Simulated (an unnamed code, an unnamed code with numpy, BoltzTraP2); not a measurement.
## LiF: Seebeck coefficient, 900 K against p-type doping, fitted and tested on a withheld row

System: LiF, 2 Li and 2 F in the cell, space group P6_3mc. Cell as run: a = 3.031, b = 3.031, c = 4.655 Å, angles 90.0, 90.0, 120.0°, 4 atoms. From the study “Band extrema and thermoelectric coefficients of LiF”.

Method: DFT LDA, scalar-relativistic, plane waves, PAW (unnamed code). Settings shared by all rows: cutoff 420 eV. Semilocal functionals usually give gaps that are too small, and light masses that are too light along with them.

Boltzmann transport in rigid bands with a constant relaxation time, without phonon drag. Mean of the diagonal.

Computed values, one withheld:

| p-type doping (cm⁻³) | Seebeck coefficient, 900 K (μV/K) |
| --- | --- |
| 1.000e17 | 1074.2 |
| 1.000e18 | ? |
| 3.000e18 | 781.1 |
| 1.000e19 | 677.5 |
| 3.000e19 | 583.1 |
| 1.000e20 | 480.3 |
| 3.000e20 | 388.3 |
| 1.000e21 | 293.4 |

Fit the rows given and predict the Seebeck coefficient, 900 K at p-type doping = 1.000e18 cm⁻³.

**Law.** For a non-degenerate semiconductor the Seebeck coefficient moves by (k/e) ln 10 = 198 μV/K for each decade of carriers, a straight line in log10 n. Only rows with |S| over 200 μV/K (a picked bound, near the onset of degeneracy) and past any maximum of |S| are used. In symbols, S = c0 + c1 log10 n, with Seebeck coefficient, 900 K in μV/K.

**Fit.** Least squares on 7 rows: the means are 19.3473 for log10 n and 611.129 for the value; the sums about the means are Sxx = 10.8383 and Sxy = -2123.81. So c1 = Sxy/Sxx = -195.954 and c0 = 611.129 − c1 × 19.3473 = 4402.3.

| p-type doping (cm⁻³) | log10 n | computed | fit | computed − fit |
| --- | --- | --- | --- | --- |
| 1.000e17 | 17 | 1074.2 | 1071.08 | 3.12 |
| 3.000e18 | 18.477 | 781.1 | 781.66 | -0.56 |
| 1.000e19 | 19 | 677.5 | 679.17 | -1.67 |
| 3.000e19 | 19.477 | 583.1 | 585.70 | -2.60 |
| 1.000e20 | 20 | 480.3 | 483.22 | -2.92 |
| 3.000e20 | 20.477 | 388.3 | 389.75 | -1.45 |
| 1.000e21 | 21 | 293.4 | 287.27 | 6.13 |

The slope is -196 μV/K a decade, 99 % of the non-degenerate 198.

**Prediction.** At p-type doping = 1.000e18 cm⁻³, log10 n = 18, so the law predicts 875.13 μV/K. The computed value is 875.8 μV/K, 0.67 above the prediction (0.1 % of it). The row lies between fitted rows, so this is an interpolation. The miss is smaller than the rms residual of the fit, 3.11.

Measured cost of this study's runs, whether or not they are used above (unnamed code, LDA, LiF, 4 atoms, cutoff 420 eV), all on 2 threads of Arm Neoverse V2, shared host:

| run | k-mesh | dense mesh | runs | wall time |
| --- | --- | --- | --- | --- |
| SCF | 6×6×4 | – | 1 | 0.61 s |
| cell relaxation | 9×9×6 | – | 2 | 8.4 to 13 s each |
| SCF, dense-mesh levels and bands, from a saved state | 9×9×6 | 21×21×12 | 1 | 9.2 s |
| SCF and states at listed k-points, from a saved state | 9×9×6 | – | 1 | 3.7 s |

[Hosts, paths, dates, database ids (printed as entryN), source tags and the programs' standing remarks are cut or masked in the printed files.]
